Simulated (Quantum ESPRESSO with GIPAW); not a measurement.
**Solid-state NMR of LiNbF6 by GIPAW**

Wanted: NMR shieldings for each site of LiNbF6.

Method: DFT, PBEsol, plane-wave PAW (pslibrary 1.0.0 recipes), scalar-relativistic, GIPAW; a patched development version of the program, in Quantum ESPRESSO with GIPAW 8.0dev (patched build).

### 1. The starting structure

It takes space group R-3 (No. 148, trigonal). Conventional cell: a = 5.115 Å, b = 5.115 Å, c = 13.671 Å, α = 90.00°, β = 90.00°, γ = 120.00°. Nearest to Nb lie 6 F at 1.90 Å. F has 1 Nb at 1.90 Å and 1 Li at 2.00 Å nearest. Li has 6 F at 2.00 Å nearest. Farther neighbours and most contacts between anions are not listed.

The cell is a computed entry of the Materials Project; it need not be the form that is stable at ambient conditions.

This structure had its atoms relaxed beforehand (DFT, PBEsol, plane-wave PAW (pslibrary 1.0.0 recipes), Quantum ESPRESSO with GIPAW), starting from the database entry, since shieldings follow bond lengths closely.

### 2. The SCF step

First the ground state. The response equations take the occupied wavefunctions as exact, so conv_thr is set much tighter than for an energy. No empty states are asked for: the response is solved without them. The mesh has a spacing of 0.50 Å⁻¹ at most. The PAW files were made with ld1.x from the pslibrary 1.0.0 recipes, with GIPAW reconstruction switched on (the recipe of F slightly mended, as the packaged one fails to give a sound file).

The input, run_scf.py:

```python
from ase import Atoms
from ase.calculators.espresso import Espresso, EspressoProfile

atoms = Atoms(
    ['Nb', 'F', 'F', 'F', 'F', 'F', 'F', 'Li'],
    cell=[
        [2.55731737, 1.47646787, 4.55700324],
        [-2.55731737, 1.47646787, 4.55700324],
        [0.00000000, -2.95293574, 4.55700324],
    ],
    scaled_positions=[
        [0.00000000, 0.00000000, -0.00000000],
        [0.35538115, 0.75532395, 0.13182825],
        [0.13182825, 0.35538115, 0.75532395],
        [0.75532395, 0.13182825, 0.35538115],
        [0.64461885, 0.24467605, 0.86817175],
        [0.86817175, 0.64461885, 0.24467605],
        [0.24467605, 0.86817175, 0.64461885],
        [0.50000000, 0.50000000, 0.50000000],
    ],
    pbc=True,
)
atoms.calc = Espresso(
    profile=EspressoProfile(command='mpirun -np 4 pw.x -nk 4', pseudo_dir='./'),
    pseudopotentials={
        'Nb': 'Nb.pbesol-spn-kjpaw_psl.1.0.0-gipaw.UPF',
        'F': 'F.pbesol-n-kjpaw_psl.1.0.0-gipaw.UPF',
        'Li': 'Li.pbesol-sl-kjpaw_psl.1.0.0-gipaw.UPF',
    },
    input_data={
        'control': {'calculation': 'scf', 'prefix': 'x', 'outdir': './tmp/'},
        'system': {'ecutwfc': 55, 'ecutrho': 330, 'nbnd': 29},
        'electrons': {'conv_thr': 1.0e-10, 'mixing_beta': 0.7, 'electron_maxstep': 100},
    },
    kpts=(3, 3, 3),
    koffset=(0, 0, 0),
)
print('energy', atoms.get_potential_energy(), 'eV')
```

ASE writes espresso.pwi from it and starts pw.x, whose log goes to espresso.pwo.

The input, espresso.pwi:

```
&CONTROL
   calculation      = 'scf'
   outdir           = './tmp/'
   prefix           = 'x'
   pseudo_dir       = './'
/
&SYSTEM
   nbnd             = 29
   ecutwfc          = 55
   ecutrho          = 330
   ntyp             = 3
   nat              = 8
   ibrav            = 0
/
&ELECTRONS
   electron_maxstep = 100
   conv_thr         = 1e-10
   mixing_beta      = 0.7
/
&IONS
/
&CELL
/
&FCP
/
&RISM
/
ATOMIC_SPECIES
Nb 92.90637 Nb.pbesol-spn-kjpaw_psl.1.0.0-gipaw.UPF
F 18.998403163 F.pbesol-n-kjpaw_psl.1.0.0-gipaw.UPF
Li 6.94 Li.pbesol-sl-kjpaw_psl.1.0.0-gipaw.UPF

K_POINTS automatic
3 3 3  0 0 0

CELL_PARAMETERS angstrom
2.55731737000000 1.47646787000000 4.55700324000000
-2.55731737000000 1.47646787000000 4.55700324000000
0.00000000000000 -2.95293574000000 4.55700324000000

ATOMIC_POSITIONS angstrom
Nb 0.0000000000 0.0000000000 0.0000000000  
F -1.0227806694 1.2506400422 5.6622285018  
F -0.5716957143 -1.5110740622 5.6622285018  
F 1.5944763837 0.2604340199 5.6622285018  
F 1.0227806694 -1.2506400422 8.0087812182  
F 0.5716957143 1.5110740622 8.0087812182  
F -1.5944763837 -0.2604340199 8.0087812182  
Li 0.0000000000 0.0000000000 6.8355048600
```

Command:

```console
$ python run_scf.py
```

Output:

```text
Warning: card &CELL ignored
Warning: card &FCP ignored
Warning: card &RISM ignored
[...]
as large as its charge; the limit is 4.5
     Functions over the limit replaced by smooth ones with the moment of the charge, as mend_augmentation asks: 1
     This moves results (see INPUT_PW). Waves and levels in the save fit builds from 8.0dev_s219 on
     using ibrav=0 with symmetry is DISCOURAGED, use correct ibrav instead

     bravais-lattice index     =            0
     lattice parameter (alat)  =      10.2614  a.u.
     unit-cell volume          =     696.6840 (a.u.)^3
     number of atoms/cell      =            8
     number of atomic types    =            3
     number of electrons       =        58.00
     number of Kohn-Sham states=           29
     kinetic-energy cutoff     =      55.0000  Ry
     charge density cutoff     =     330.0000  Ry
     scf convergence threshold =      1.0E-10
     mixing beta               =       0.7000
     number of iterations used =            8  plain     mixing
     Exchange-correlation= SLA-PW-PSX-PSC
                           (   1   4  10   8   0   0   0)
[...]
Nb               13.00    92.90637     Nb( 1.00)
     F                 7.00    18.99840     F ( 1.00)
     Li                3.00     6.94000     Li( 1.00)

      6 Sym. Ops., with inversion, found
[...]
number of k points=     6
[...]
Dense  grid:    70609 G-vectors     FFT dimensions: (  60,  60,  60)

     Smooth grid:    38441 G-vectors     FFT dimensions: (  50,  50,  50)

     Check: negative core charge=   -0.000003

     Initial potential from superposition of free atoms

     starting charge      57.9940, renormalised to      58.0000
     Starting wfcs are   42 randomized atomic wfcs

     Self-consistent Calculation

     iteration #  1     ecut=    55.00 Ry     beta= 0.70
     Davidson diagonalization with overlap
     ethr =  1.00E-02,  avg # of iterations =  1.5

     total energy              =    -697.60771349 Ry
     estimated scf accuracy    <       1.51496862 Ry

     iteration #  2     ecut=    55.00 Ry     beta= 0.70
     Davidson diagonalization with overlap
     ethr =  2.61E-03,  avg # of iterations =  5.0

     total energy              =    -697.05502545 Ry
     estimated scf accuracy    <       6.88443598 Ry

     iteration #  3     ecut=    55.00 Ry     beta= 0.70
     Davidson diagonalization with overlap
     ethr =  2.61E-03,  avg # of iterations =  5.0

     total energy              =    -698.45059334 Ry
     estimated scf accuracy    <       0.10575955 Ry

[...]
total energy              =    -698.44833975 Ry
[...]
iteration # 14     ecut=    55.00 Ry     beta= 0.70
     Davidson diagonalization with overlap
     ethr =  4.02E-12,  avg # of iterations =  3.5

     total energy              =    -698.44833975 Ry
     estimated scf accuracy    <          7.2E-10 Ry

     iteration # 15     ecut=    55.00 Ry     beta= 0.70
     Davidson diagonalization with overlap
     ethr =  1.24E-12,  avg # of iterations =  4.0

     End of self-consistent calculation
     [one-electron energies left out]

!    total energy              =    -698.44833975 Ry
     total all-electron energy =     -8846.776257 Ry
     estimated scf accuracy    <          3.5E-11 Ry

     The total energy is the sum of the following terms:
     one-electron contribution =    -232.17272083 Ry
     hartree contribution      =     143.41422904 Ry
     xc contribution           =     -78.44660963 Ry
     ewald contribution        =    -252.32898452 Ry
     one-center paw contrib.   =    -278.91425381 Ry

     convergence has been achieved in  15 iterations
[...]
JOB DONE.
```

Run time: 22 s. Hardware: 4 MPI ranks of Arm Neoverse V1, shared host; peak memory 0.66 GiB.

It converged in 15 cycles to an estimated accuracy of 4e-11 Ry, on 6 irreducible k-points.

### 3. GIPAW: job nmr

A uniform field breaks periodicity, so gipaw.x applies it as a wave of small q and takes the limit. It solves for the first-order states, builds the induced current and gets the field at each nucleus by Biot–Savart; the PAW spheres add what the smooth waves miss near the nuclei. pawproj makes the reconstruction use the PAW data sets' own projectors.

The input, nmr.in:

```
&inputgipaw
  job = 'nmr'
  prefix = 'x'
  tmp_dir = './tmp/'
  restart_mode = 'from_scratch'
  verbosity = 'low'
  q_gipaw = 0.01
  spline_ps = .true.
  conv_threshold = 1.0d-11
  use_nmr_macroscopic_shape = .false.
  pawproj(1) = .true.
  pawproj(2) = .true.
  pawproj(3) = .true.
/
```

Command:

```console
$ mpirun -np 4 gipaw.x -in nmr.in > nmr.out
```

Output:

```text
[banner, memory and clock lines left out]
[a note of our patched build left out]

     Parallelizing q-star over 1 images

     IMPORTANT: XC functional enforced from input :
     Exchange-correlation= PBESOL
                           (   1   4  10   8   0   0   0)
     Any further DFT definition will be discarded
     Please, verify this is what you really want

     In Nb.pbesol-spn-kjpaw_psl.1.0.0-gipaw.UPF the largest augmentation function (projectors 6 and 6, L = 0) is 183.7 times
     as large as its charge; the limit is 4.5
     Functions over the limit replaced by smooth ones with the moment of the charge, as in the saved run: 1

     Check: negative core charge=   -0.000003
[...]
projs nearly linearly dependent: l=0  n1,n2= 1, 2  s=  0.99591813
[...]
WARNING: some symmetry operations do not permute x, y and z, so the susceptibility and the shape term are
     wrong: all shieldings move alike (in wurtzite BN nosym gave 13 and 6 ppm more at 3 and 6 points an axis).
     Run pw.x with nosym, and raise the mesh until the susceptibility stays

     alpha_pv=    106.7748 eV

     spline_ps is .false., expect some extrapolation errors

     q-space interpolation up to    66.00 Rydberg

     GIPAW job: nmr
     NMR macroscopic correction: no
[...]
Computing the magnetic susceptibility     isolve=0    ethr=  0.1000E-10
     Starting from scratch
     k-point #    1 of     6      pool #  1    cpu time:       1.1
[...]
End of magnetic susceptibility calculation

     f-sum rule (1st term):
           -50.4879         -0.0002         -0.0000
             0.0002        -50.4879          0.0000
             0.0000         -0.0000        -50.4914

     f-sum rule (2nd term):
            -2.1101          0.0002         -0.0000
            -0.0002         -2.1101         -0.0000
            -0.0000         -0.0000         -2.1089

     f-sum rule (should be   -52.5803):
           -52.5980         -0.0000         -0.0000
             0.0000        -52.5980          0.0000
             0.0000         -0.0000        -52.6003

[... susceptibilities left out ...]
     Contributions to the NMR chemical shifts: -------------------------------

     Macroscopic shape contribution in ppm:                    0.00
             0.0000          0.0000          0.0000
             0.0000          0.0000          0.0000
             0.0000          0.0000          0.0000

     Core contribution in ppm:

     Atom  1  Nb  pos: (  0.000000  0.000000  0.000000)  core sigma:        3780.76
     Atom  2  F   pos: ( -0.188354  0.230316  1.042746)  core sigma:         305.83
     Atom  3  F   pos: ( -0.105283 -0.278277  1.042746)  core sigma:         305.83
     Atom  4  F   pos: (  0.293636  0.047961  1.042746)  core sigma:         305.83
     Atom  5  F   pos: (  0.188354 -0.230316  1.474883)  core sigma:         305.83
     Atom  6  F   pos: (  0.105283  0.278277  1.474883)  core sigma:         305.83
     Atom  7  F   pos: ( -0.293636 -0.047961  1.474883)  core sigma:         305.83
     Atom  8  Li  pos: (  0.000000  0.000000  1.258815)  core sigma:           0.00

     Bare contribution in ppm:

     Atom  1  Nb  pos: (  0.000000  0.000000  0.000000)  bare sigma:        -114.31
[...]
Atom  2  F   pos: ( -0.188354  0.230316  1.042746)  bare sigma:          38.64
[...]
Atom  3  F   pos: ( -0.105283 -0.278277  1.042746)  bare sigma:          38.64
[...]
Atom  4  F   pos: (  0.293636  0.047961  1.042746)  bare sigma:          38.64
[...]
Atom  5  F   pos: (  0.188354 -0.230316  1.474883)  bare sigma:          38.64
[...]
Atom  6  F   pos: (  0.105283  0.278277  1.474883)  bare sigma:          38.64
[...]
Atom  7  F   pos: ( -0.293636 -0.047961  1.474883)  bare sigma:          38.64
[...]
Atom  8  Li  pos: (  0.000000  0.000000  1.258815)  bare sigma:          16.77
[...]
Diamagnetic contribution in ppm:

     Atom  1  Nb  pos: (  0.000000  0.000000  0.000000)  dia sigma:         -16.61
[...]
Atom  2  F   pos: ( -0.188354  0.230316  1.042746)  dia sigma:          43.01
[...]
Atom  3  F   pos: ( -0.105283 -0.278277  1.042746)  dia sigma:          43.01
[...]
Atom  4  F   pos: (  0.293636  0.047961  1.042746)  dia sigma:          43.01
[...]
Atom  5  F   pos: (  0.188354 -0.230316  1.474883)  dia sigma:          43.01
[...]
Atom  6  F   pos: (  0.105283  0.278277  1.474883)  dia sigma:          43.01
[...]
Atom  7  F   pos: ( -0.293636 -0.047961  1.474883)  dia sigma:          43.01
[...]
Atom  8  Li  pos: (  0.000000  0.000000  1.258815)  dia sigma:          70.52
[...]
Paramagnetic contribution in ppm:

     Atom  1  Nb  pos: (  0.000000  0.000000  0.000000)  para sigma:       -3805.51
[...]
Atom  2  F   pos: ( -0.188354  0.230316  1.042746)  para sigma:         -60.52
[...]
Atom  3  F   pos: ( -0.105283 -0.278277  1.042746)  para sigma:         -60.52
[...]
Atom  4  F   pos: (  0.293636  0.047961  1.042746)  para sigma:         -60.52
[...]
Atom  5  F   pos: (  0.188354 -0.230316  1.474883)  para sigma:         -60.52
[...]
Atom  6  F   pos: (  0.105283  0.278277  1.474883)  para sigma:         -60.52
[...]
Atom  7  F   pos: ( -0.293636 -0.047961  1.474883)  para sigma:         -60.52
[...]
Atom  8  Li  pos: (  0.000000  0.000000  1.258815)  para sigma:          -1.20
[...]
Paramagnetic US occ-occ contribution in ppm:

     Atom  1  Nb  pos: (  0.000000  0.000000  0.000000)  para_oo sigma:         -30.07
[...]
Atom  2  F   pos: ( -0.188354  0.230316  1.042746)  para_oo sigma:           2.07
[...]
Atom  3  F   pos: ( -0.105283 -0.278277  1.042746)  para_oo sigma:           2.07
[...]
Atom  4  F   pos: (  0.293636  0.047961  1.042746)  para_oo sigma:           2.07
[...]
Atom  5  F   pos: (  0.188354 -0.230316  1.474883)  para_oo sigma:           2.07
[...]
Atom  6  F   pos: (  0.105283  0.278277  1.474883)  para_oo sigma:           2.07
[...]
Atom  7  F   pos: ( -0.293636 -0.047961  1.474883)  para_oo sigma:           2.07
[...]
Atom  8  Li  pos: (  0.000000  0.000000  1.258815)  para_oo sigma:          -0.01
[...]
Paramagnetic US L_R Q_R contribution in ppm:

     Atom  1  Nb  pos: (  0.000000  0.000000  0.000000)  para_lq sigma:         944.01
[...]
Atom  2  F   pos: ( -0.188354  0.230316  1.042746)  para_lq sigma:        -314.88
[...]
Atom  3  F   pos: ( -0.105283 -0.278277  1.042746)  para_lq sigma:        -314.88
[...]
Atom  4  F   pos: (  0.293636  0.047961  1.042746)  para_lq sigma:        -314.88
[...]
Atom  5  F   pos: (  0.188354 -0.230316  1.474883)  para_lq sigma:        -314.88
[...]
Atom  6  F   pos: (  0.105283  0.278277  1.474883)  para_lq sigma:        -314.88
[...]
Atom  7  F   pos: ( -0.293636 -0.047961  1.474883)  para_lq sigma:        -314.88
[...]
Atom  8  Li  pos: (  0.000000  0.000000  1.258815)  para_lq sigma:          -0.17
[...]
Total NMR chemical shifts in ppm: ---------------------------------------
     (adopting the Simpson convention for anisotropy and asymmetry)-----------

     Atom  1  Nb  pos: (  0.000000  0.000000  0.000000)  Total sigma:         758.26
           750.3956         19.5094         -0.0000
           -19.5094        750.3956          0.0000
            -0.0000          0.0000        774.0021

     Nb      1    anisotropy:     23.61    eta:    0.0000
[...]
Atom  2  F   pos: ( -0.188354  0.230316  1.042746)  Total sigma:          14.15
           134.3934        -39.0209        176.5904
           -27.5135       -106.9720        -16.6773
           174.9081        -23.4820         15.0411

     F       2    anisotropy:    375.31    eta:    0.0243
[...]
Atom  3  F   pos: ( -0.105283 -0.278277  1.042746)  Total sigma:          14.15
[... its tensor is left out ...]
     Atom  4  F   pos: (  0.293636  0.047961  1.042746)  Total sigma:          14.15
[... its tensor is left out ...]
     Atom  5  F   pos: (  0.188354 -0.230316  1.474883)  Total sigma:          14.15
[... its tensor is left out ...]
     Atom  6  F   pos: (  0.105283  0.278277  1.474883)  Total sigma:          14.15
[... its tensor is left out ...]
     Atom  7  F   pos: ( -0.293636 -0.047961  1.474883)  Total sigma:          14.15
[... its tensor is left out ...]
     Atom  8  Li  pos: (  0.000000  0.000000  1.258815)  Total sigma:          85.91
            85.5820         -1.0427          0.0000
             1.0427         85.5820          0.0000
             0.0000          0.0000         86.5679

     Li      8    anisotropy:      0.99    eta:    0.0000
[...]
```

The job ended after 3 min (4 MPI ranks; peak memory 0.45 GiB; 12 min of CPU time).

[end of part 1 of 2]

[Banner, clock, file and message-heading lines were taken out of the pw.x and gipaw.x logs.]

[Logs are printed without paths, hosts, clocks, repeated set-up lines and the standing remarks that a program may print on its own settings, such as how far it seeks lower states.]

[Hosts, paths, dates, database ids (printed as entryN), source tags and the programs' standing remarks are cut or masked in the printed files.]

[Where no reference line passes its bar on scatter, no shift is given, so a measured shift of this compound may stand uncompared.]
